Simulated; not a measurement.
## ZnBr2 (model structure) sheet: optical absorption

Aim: how much light one layer of ZnBr2 (model structure) absorbs, and at which energies. The structure is a model built here, which may or may not match a known phase.

Main program and level: unnamed code; DFT, PBE, plane-wave PAW, default files, scalar-relativistic, independent-particle optical response without local fields.

## Step 1: The starting structure

The cell holds 3 atoms: 2 Br and 1 Zn. Cell: a = 4.068 Å, b = 4.068 Å, c = 29.665 Å, α = 90.0°, β = 90.0°, γ = 90.0°. All Cl replaced by Br in a single layer of ZnCl2. Vacuum lies along c. The height across the vacuum is the one that the program set for its solve, not the one typed.

## Step 2: Relaxation

Spectra hang on bond lengths, so the cell is first brought to its minimum.

This step: DFT, PBE, plane-wave PAW, default files, scalar-relativistic, relaxation.

File input.yaml:

```yaml
crystal:
  lattice:
    - [4.06773006, 0.0, 0.0]
    - [0.0, 4.06773006, 0.0]
    - [0.0, 0.0, 18.6675]
  atoms:
    - { symbol: Br, position: [0.5, 0.0, 0.57854864] }
    - { symbol: Br, position: [0.0, 0.5, 0.42145136] }
    - { symbol: Zn, position: [0.0, 0.0, 0.5] }
  periodic: [true, true, false]
kpoints:
  mp_grid: { grid: [7, 7, 1] }
scf:
  occupations: { method: fermi_dirac, width: 0.05 }
hamiltonian:
  xc: pbe
  pseudopotentials: { kind: paw }
output:
  forces: true
  stress: true
relax:
  f_tol: 0.02
  max_steps: 50
  cell: {}
```

Command:

```bash
dft run input.yaml --threads 4 --pin off --max-ram 8192MiB --backend cpu --events-out ev --progress --plain --runs-dir out
```

Numbers of over 12 decimals in the logs are rounded to 6 here.

The program printed:

```text
Warning: crystal.periodic: the lattice vector that does not repeat stood 0.000° off the slab's normal, 18.668 Å along it as the deck builds it. The run solves the slab on a vector along the normal, 29.665 Å long, with every atom where it was (on the deck's vector they left 15.73 Å outside them, and the widest stretch free of ions among them is 1.47 Å). A fractional position that the run reports is one of the run's ce [...]
crystal.periodic: the lattice vector that does not repeat stood 0.000° off the slab's normal, 18.668 Å along it as the deck builds it. The run solves the slab on a vector along the normal, 29.665 Å long, with every atom where it was (on the deck's vector they left 15.73 Å outside them, and the widest stretch free of ions among them is 1.47 Å). A fractional position that the run reports is one of the run's cell, which [...]
Engine: dft, x86_64-unknown-linux-gnu
Pseudopotentials: kind: paw
Pseudopotential: Br, paw, valence charge 7, recommended cutoff 420 eV (normal), Br.paw
Pseudopotential: Zn, paw, valence charge 12, recommended cutoff 420 eV (normal), Zn.paw
Functional definition: PBE
  parameter kappa = 0.804
  parameter beta = 0.066725
  exchange = pbe_x(kappa = kappa, mu = beta*pi^2/3)
  correlation = pbe_c(beta = beta)
Crystal: 3 atoms, lattice volume = 490.854 Å³
Basis set: ecut = 420 eV, 9635 PW (Γ), exchange–correlation on 60×60×400 points (8 copies of the dense FFT grid, shifted against one another)
Bands: 17, of which v1, the nominal top of the filled ones, is band 13 counted from 1 (12 counted from 0)
Symmetry: 8 space group operations
Space group: P-4m2 (ITA 115), of the structure as read, at distance tolerance 7.9e-5 Å
k-points: 10 of 49
Non-local potential: Br, projectors of the file, l = 0: 2, l = 1: 2, l = 2: 2
Non-local potential: Zn, projectors of the file, l = 0: 2, l = 1: 2, l = 2: 3, l = 3: 1
PAW form: soft (Blöchl's): semilocal exchange-correlation on the pseudo side does not see the compensation charge
PAW one-centre angular grid: Br, 110 points (default); XC on 64 Gauss nodes
PAW one-centre angular grid: Zn, 590 points (default); XC on 64 Gauss nodes
Initial density: superposition of atomic densities (neutral atoms: chi_scale 0, normalization atom), corrected by the library's trained network
Initial wavefunctions: pseudopotential atomic-orbital guess
Functional: x = pbe(κ = 0.804, μ = 0.219515), c = pbe(β = 0.066725)
SCF iter   1: F=—  HF=-8888.041973 eV  |F-HF|=—  |Δ(HF+E_count)|=         —  Δρ=2.90e-4  dr2=8.37e-4  ethr=1.77e-3  ⟨swp⟩=10.0  Hψ=1387  notcnv=0
preconditioner: auto → Resta (q_TF=auto, 1.672 Å⁻¹)  ε∞=1.6  [insulator: Δε(μ)=3.141 eV  Ē_g=11.108 eV  σ=0.050 eV  W_gap=1.00  n_scr=42 (ndim 8)  ℏωp=8.5 eV  f_vac=0.779  D(μ)=0.00/eV (n_scr^D=0)  ε∞_Penn≈1.6  vacuum switching on, ρ_ref=8.9e-3 e/Å³]
SCF iter   2: F=—  HF=-8888.044870 eV  |F-HF|=—  |Δ(HF+E_count)|=   2.90e-3  Δρ=2.29e-4  dr2=6.90e-4  ethr=3.22e-6  ⟨swp⟩=4.6  Hψ=632  notcnv=0
SCF iter   3: F=—  HF=-8888.044812 eV  |F-HF|=—  |Δ(HF+E_count)|=   5.86e-5  Δρ=1.29e-4  dr2=1.28e-4  ethr=2.65e-6  ⟨swp⟩=2.5  Hψ=217  notcnv=0
SCF iter   4: F=—  HF=-8888.045021 eV  |F-HF|=—  |Δ(HF+E_count)|=   2.09e-4  Δρ=6.45e-5  dr2=2.25e-5  ethr=4.91e-7  ⟨swp⟩=2.5  Hψ=342  notcnv=0
SCF iter   5: F=—  HF=-8888.045025 eV  |F-HF|=—  |Δ(HF+E_count)|=   4.28e-6  Δρ=3.20e-5  dr2=1.10e-5  ethr=8.67e-8  ⟨swp⟩=2.8  Hψ=291  notcnv=0
SCF iter   6: F=—  HF=-8888.045023 eV  |F-HF|=—  |Δ(HF+E_count)|=   2.05e-6  Δρ=1.04e-5  dr2=1.15e-6  ethr=4.23e-8  ⟨swp⟩=2.7  Hψ=299  notcnv=0
SCF iter   7: F=—  HF=-8888.045023 eV  |F-HF|=—  |Δ(HF+E_count)|=   2.52e-7  Δρ=3.51e-6  dr2=1.76e-7  ethr=4.42e-9  ⟨swp⟩=2.5  Hψ=305  notcnv=0
SCF iter   8: F=-8888.045023 eV  HF=-8888.045023 eV  |F-HF|=8.04e-10  |Δ(HF+E_count)|=   4.12e-8  Δρ=2.63e-7  dr2=3.43e-10  ethr=3.85e-10  ⟨swp⟩=6.0  Hψ=784  notcnv=0
SCF 1 converged in 8 iterations: F = -8888.045023 eV  dr2 = 3.43e-10
  greatest PAW one-centre occupation: 0.986 electrons in one spin orbital (limit 2), on the Zn atom at site 2 (counted from 0), in its partial waves of l = 2
relax step   1: F+E_penalty+E_count = -8888.04502259 eV  Δ(F+E_penalty+E_count) = +0.000e0 eV  max|allowed force component| = 2.797e-1 eV/Å  Δτ_max = 0.0000 Å  P = -1.307 N/m  Ω = 490.854 Å³  fix = [c, alpha, beta]  reactions: c +0.000 N/m  (8 SCF iters, dr2 threshold 1.00e-7 eV, accepted)
Crystal: 3 atoms, lattice volume = 480.802 Å³
Basis set: ecut = 420 eV, 9427 PW (Γ), exchange–correlation on 60×60×400 points (8 copies of the dense FFT grid, shifted against one another)
Initial density: handed on by an earlier stage of this run
Initial wavefunctions: those handed on with the density
iter 1 solved again at ethr=7.93e-6 eV; its pass at ethr=3.10e-3 eV (dr2=2.06e-3 eV) is discarded
SCF iter   1: F=—  HF=-8888.076679 eV  |F-HF|=—  |Δ(HF+E_count)|=         —  Δρ=5.80e-4  dr2=1.95e-3  ethr=7.93e-6  ⟨swp⟩=3.4  Hψ=1408  notcnv=0
preconditioner: auto → Resta (q_TF=auto, 1.678 Å⁻¹)  ε∞=1.6  [insulator: Δε(μ)=3.292 eV  Ē_g=11.247 eV  σ=0.050 eV  W_gap=1.00  n_scr=34 (ndim 8)  ℏωp=8.6 eV  f_vac=0.780  D(μ)=0.00/eV (n_scr^D=0)  ε∞_Penn≈1.6  vacuum switching on, ρ_ref=9.2e-3 e/Å³]
SCF iter   2: F=—  HF=-8888.076239 eV  |F-HF|=—  |Δ(HF+E_count)|=   4.40e-4  Δρ=2.71e-4  dr2=1.94e-4  ethr=7.48e-6  ⟨swp⟩=2.0  Hψ=224  notcnv=0
SCF iter   3: F=—  HF=-8888.076266 eV  |F-HF|=—  |Δ(HF+E_count)|=   2.73e-5  Δρ=8.48e-5  dr2=2.56e-5  ethr=7.48e-7  ⟨swp⟩=2.8  Hψ=323  notcnv=0
SCF iter   4: F=—  HF=-8888.076273 eV  |F-HF|=—  |Δ(HF+E_count)|=   6.36e-6  Δρ=5.42e-5  dr2=8.62e-6  ethr=9.86e-8  ⟨swp⟩=2.1  Hψ=293  notcnv=0
SCF iter   5: F=-8888.076270 eV  HF=-8888.076270 eV  |F-HF|=1.56e-7  |Δ(HF+E_count)|=   3.00e-6  Δρ=9.03e-6  dr2=2.92e-7  ethr=1.15e-9  ⟨swp⟩=5.5  Hψ=1010  notcnv=0
SCF 2 converged in 5 iterations: F = -8888.076270 eV  dr2 = 2.92e-7
relax step   2: F+E_penalty+E_count = -8888.07626980 eV  Δ(F+E_penalty+E_count) = -3.125e-2 eV  max|allowed force component| = 1.262e-2 eV/Å  Δτ_max = 0.0375 Å  P = -0.612 N/m  Ω = 480.802 Å³  energy of the carried Pulay correction = +3.997e-4 eV  fix = [c, alpha, beta]  reactions: c -0.000 N/m  (5 SCF iters, dr2 threshold 3.00e-7 eV, accepted)
Crystal: 3 atoms, lattice volume = 467.989 Å³
Basis set: ecut = 420 eV, 9171 PW (Γ), exchange–correlation on 60×60×400 points (8 copies of the dense FFT grid, shifted against one another)
iter 1 solved again at ethr=1.75e-6 eV; its pass at ethr=3.10e-3 eV (dr2=4.56e-4 eV) is discarded
SCF iter   1: F=—  HF=-8888.089157 eV  |F-HF|=—  |Δ(HF+E_count)|=         —  Δρ=3.34e-4  dr2=5.35e-4  ethr=1.75e-6  ⟨swp⟩=4.7  Hψ=1567  notcnv=0
preconditioner: auto → Resta (q_TF=auto, 1.685 Å⁻¹)  ε∞=1.6  [insulator: Δε(μ)=3.378 eV  Ē_g=11.297 eV  σ=0.050 eV  W_gap=1.00  n_scr=34 (ndim 8)  ℏωp=8.8 eV  f_vac=0.778  D(μ)=0.00/eV (n_scr^D=0)  ε∞_Penn≈1.6  vacuum switching on, ρ_ref=9.3e-3 e/Å³]
SCF iter   2: F=—  HF=-8888.089095 eV  |F-HF|=—  |Δ(HF+E_count)|=   6.15e-5  Δρ=1.68e-4  dr2=1.25e-4  ethr=1.75e-6  ⟨swp⟩=1.5  Hψ=235  notcnv=0
SCF iter   3: F=—  HF=-8888.089126 eV  |F-HF|=—  |Δ(HF+E_count)|=   3.06e-5  Δρ=3.85e-5  dr2=9.64e-6  ethr=4.83e-7  ⟨swp⟩=2.5  Hψ=319  notcnv=0
SCF iter   4: F=—  HF=-8888.089125 eV  |F-HF|=—  |Δ(HF+E_count)|=   9.29e-7  Δρ=1.88e-5  dr2=1.23e-6  ethr=3.71e-8  ⟨swp⟩=2.9  Hψ=339  notcnv=0
SCF iter   5: F=-8888.089125 eV  HF=-8888.089125 eV  |F-HF|=1.09e-7  |Δ(HF+E_count)|=   1.73e-7  Δρ=7.63e-6  dr2=1.65e-7  ethr=1.15e-9  ⟨swp⟩=6.8  Hψ=868  notcnv=0
SCF 3 converged in 5 iterations: F = -8888.089125 eV  dr2 = 1.65e-7
relax step   3: F+E_penalty+E_count = -8888.08912467 eV  Δ(F+E_penalty+E_count) = -1.285e-2 eV  max|allowed force component| = 8.124e-2 eV/Å  Δτ_max = 0.0125 Å  P = -0.208 N/m  Ω = 467.989 Å³  energy of the carried Pulay correction = +9.215e-4 eV  fix = [c, alpha, beta]  reactions: c -0.000 N/m  (5 SCF iters, dr2 threshold 3.00e-7 eV, accepted)
[...]
relax step   4: F+E_penalty+E_count = -8888.09613329 eV  Δ(F+E_penalty+E_count) = -7.009e-3 eV  max|allowed force component| = 2.750e-2 eV/Å  Δτ_max = 0.0365 Å  P = +0.059 N/m  Ω = 453.554 Å³  energy of the carried Pulay correction = +1.526e-3 eV  fix = [c, alpha, beta]  reactions: c +0.000 N/m  (6 SCF iters, dr2 threshold 3.00e-7 eV, accepted)
[...]
relax step   5: F+E_penalty+E_count = -8888.09624560 eV  Δ(F+E_penalty+E_count) = -1.123e-4 eV  max|allowed force component| = 2.834e-4 eV/Å  Δτ_max = 0.0039 Å  P = -0.001 N/m  Ω = 453.907 Å³  energy of the carried Pulay correction = +1.511e-3 eV  fix = [c, alpha, beta]  reactions: c -0.000 N/m  (5 SCF iters, dr2 threshold 4.73e-8 eV, accepted)
Basis set: ecut = 420 eV, 8963 PW (Γ), exchange–correlation on 54×54×400 points (8 copies of the dense FFT grid, shifted against one another)
Initial wavefunctions: pseudopotential atomic-orbital guess (no wavefunctions were taken with the density)
iter 1 solved again at ethr=1.89e-6 eV; its pass at ethr=3.10e-3 eV (dr2=4.93e-4 eV) is discarded
SCF iter   1: F=—  HF=-8888.094806 eV  |F-HF|=—  |Δ(HF+E_count)|=         —  Δρ=4.08e-5  dr2=2.11e-6  ethr=1.89e-6  ⟨swp⟩=4.1  Hψ=2081  notcnv=0
eigensolver tolerance schedule: the retry pair's looser diagonalisation over-reported the residual by 232.14 of it (diagonalisation noise at 0.17 of the residual, at the tolerance the schedule requests for it); recorded, not acted on — ethr = c·dr2/N_el stays at c = 1.0e-1
preconditioner: auto → Resta (q_TF=auto, 1.694 Å⁻¹)  ε∞=1.6  [insulator: Δε(μ)=3.387 eV  Ē_g=11.293 eV  σ=0.050 eV  W_gap=1.00  n_scr=34 (ndim 8)  ℏωp=8.9 eV  f_vac=0.775  D(μ)=0.00/eV (n_scr^D=0)  ε∞_Penn≈1.6  vacuum switching on, ρ_ref=9.2e-3 e/Å³]
SCF iter   2: F=—  HF=-8888.094699 eV  |F-HF|=—  |Δ(HF+E_count)|=   1.07e-4  Δρ=5.02e-5  dr2=5.33e-6  ethr=8.13e-9  ⟨swp⟩=3.2  Hψ=410  notcnv=0
SCF iter   3: F=—  HF=-8888.094699 eV  |F-HF|=—  |Δ(HF+E_count)|=   4.62e-7  Δρ=8.34e-6  dr2=2.46e-7  ethr=8.13e-9  ⟨swp⟩=2.0  Hψ=273  notcnv=0
SCF iter   4: F=—  HF=-8888.094699 eV  |F-HF|=—  |Δ(HF+E_count)|=   2.98e-7  Δρ=1.69e-6  dr2=2.02e-8  ethr=9.46e-10  ⟨swp⟩=2.7  Hψ=304  notcnv=0
SCF iter   5: F=—  HF=-8888.094699 eV  |F-HF|=—  |Δ(HF+E_count)|=   1.84e-9  Δρ=6.64e-7  dr2=6.23e-10  ethr=7.76e-11  ⟨swp⟩=2.8  Hψ=337  notcnv=0
SCF iter   6: F=—  HF=-8888.094699 eV  |F-HF|=—  |Δ(HF+E_count)|=   1.69e-9  Δρ=2.03e-7  dr2=9.63e-11  ethr=2.40e-12  ⟨swp⟩=2.3  Hψ=300  notcnv=0
SCF iter   7: F=-8888.094699 eV  HF=-8888.094699 eV  |F-HF|=1.09e-11  |Δ(HF+E_count)|=  3.82e-11  Δρ=3.82e-8  dr2=1.97e-12  ethr=1.00e-12  ⟨swp⟩=8.8  Hψ=1110  notcnv=0
SCF 6 converged in 7 iterations: F = -8888.094699 eV  dr2 = 1.97e-12
relax step   6: F+E_penalty+E_count = -8888.09469915 eV  Δ(F+E_penalty+E_count) = +1.546e-3 eV  max|allowed force component| = 2.921e-4 eV/Å  Δτ_max = 0.0000 Å  P = -0.001 N/m  Ω = 453.907 Å³  fix = [c, alpha, beta]  reactions: c -0.000 N/m  stress off target by 5.58e-4 N/m on what of the cell is left free  SCF on the basis re-selected at this cell (its energy is not comparable with the rows above)  (7 SCF iters)
basis re-selected at this cell: Δ(F+E_penalty+E_count) = +1.546e-3 eV, ΔP = -0.000 N/m vs the last step (what re-selecting the basis moved, of the pressure what is left beyond the Pulay correction that the steps carried, after the strain that the cell walked since its last selection, with what the two solves' SCF thresholds leave and, on support functions, any second-order correction that the steps lacked; it is no measure of the basis error at this ecutwfc). The dense FFT grid was sized anew with the basis: this SCF ran on 27×27×200 points, the steps before it on 30×30×200, so part of this shift can come from that change (see relax.cell in the input reference). [rest of the remark cut]
SCF converged after 7 iterations
Free energy (F): -8888.094699 eV
Harris-Foulkes:  -8888.094699 eV  (|F-HF|=1.09e-11)
Internal energy: -8888.094699 eV  (E = F + TS)
E sigma→0 (E₀):  -8888.094699 eV
Fermi energy:    -5.231978 eV
--- Per-component energies (eV) ---
  E_band       = -308.000442
  E_kinetic    = 395.709083
  E_local      = -26725.397531  (includes V_loc(G=0)·N_el)
  E_nonlocal   = 757.414022
  E_hartree    = 12972.761070
  E_xc         = -664.008525
  E_vxc        = -256.235117  (∫ρ·V_xc dr)
  E_paw        = -6324.096026  (= ΣΔE_a)
  E_vpaw       = -425.012758  (= ΣTr[D̂ρ^β])
  E_aug_tail   = -0.000347  (compensation charges beyond the density's cutoff)
  E_ewald      = 10699.523555
  E_smearing   = -0.000000  (= −TS)
  E_closure    = 0.000000  (closes the sum)
  Σ components = -8888.094699   (vs F -8888.094699, Δ=0.00e0)
--- Forces (eV/Å), atoms counted from 1 ---
  atom   1  Br     0.00000000     0.00000000     0.00029211
  atom   2  Br     0.00000000     0.00000000    -0.00029211
  atom   3  Zn     0.00000000     0.00000000     0.00000000
  max |Σ_I F_I| component: 1.62e-27 eV/Å
--- 2D stress c σ (N/m, compression-positive) ---
       -0.000558       0.000000      -0.000000
        0.000000      -0.000558       0.000000
       -0.000000       0.000000      -0.000000
  P = ½ c Tr σ = -0.0006 N/m
--- Relaxed structure (5 steps of the walk, 5 accepted, 1 SCFs on fresh bases) ---
  F+E_penalty+E_count = -8888.09469915 eV   max|allowed force component| = 2.921e-4 eV/Å   (the final SCF, on the basis selected at the relaxed cell)
  cell:  # Å, volume = 453.9074 Å³
    - [3.911648, 0, 0]
    - [0, 3.911648, 0.0]
    - [0, 0.0, 29.665227]
  atoms:
    - { symbol: Br, position: [0.5, 0, 0.364580] }
    - { symbol: Br, position: [0, 0.5, 0.264692] }
    - { symbol: Zn, position: [0, 0, 0.314636] }
```

Run time: 8.7 s. Hardware: 4 threads of Intel Xeon 6975P-C (Granite Rapids), shared host; peak memory 0.71 GiB; 31 s of CPU time.

With the open boundary the program solves in a cell lengthened to 29.7 Å along the normal; volumes below are of that cell.

The steps of the relaxation:

| step | energy less that of the first step (eV) | largest force component (eV/Å) | volume (Å³) |
| --- | --- | --- | --- |
| 1 | 0.0000 | 0.2797 | 490.85 |
| 2 | -0.0312 | 0.0126 | 480.80 |
| 3 | -0.0441 | 0.0812 | 467.99 |
| 4 | -0.0511 | 0.0275 | 453.55 |
| 5 | -0.0512 | 0.0003 | 453.91 |
| 6* | -0.0497 | 0.0003 | 453.91 |

Relaxation steps marked * repeat the geometry before them on a plane-wave basis chosen anew for their cell, so energy and pressure can jump there.

Forces are held to the 8 operations that the run works with; a distortion that breaks them can't arise in this run.

| cell as run | before | after | change |
| --- | --- | --- | --- |
| a (Å) | 4.068 | 3.912 | -3.8 % |
| b (Å) | 4.068 | 3.912 | -3.8 % |

The atoms that moved most (Å, along periodic axes as changes of fractional coordinates times the final cell, across vacuum about the mean position):

| atom | dx | dy | dz | length |
| --- | --- | --- | --- | --- |
| Br1 | 0.000 | 0.000 | 0.015 | 0.015 |
| Br2 | 0.000 | 0.000 | -0.015 | 0.015 |

Final coordinates:

```
Br Zn
1.0
     3.91165    0.00000    0.00000
     0.00000    3.91165    0.00000
     0.00000    0.00000   29.66523
Br Zn
2 1
Direct
  0.50000 0.00000 0.36458
  0.00000 0.50000 0.26469
  0.00000 0.00000 0.31464
```

The relaxation ends with a largest force component of 2.9e-4 eV/Å.

(Continued in part 2 of 2.)

[Logs are printed without paths, hosts, clocks, repeated set-up lines and the standing remarks that a program may print on its own settings, such as how far it seeks lower states.]

[Hosts, paths, dates, database ids (printed as entryN), source tags and the programs' standing remarks are cut or masked in the printed files.]
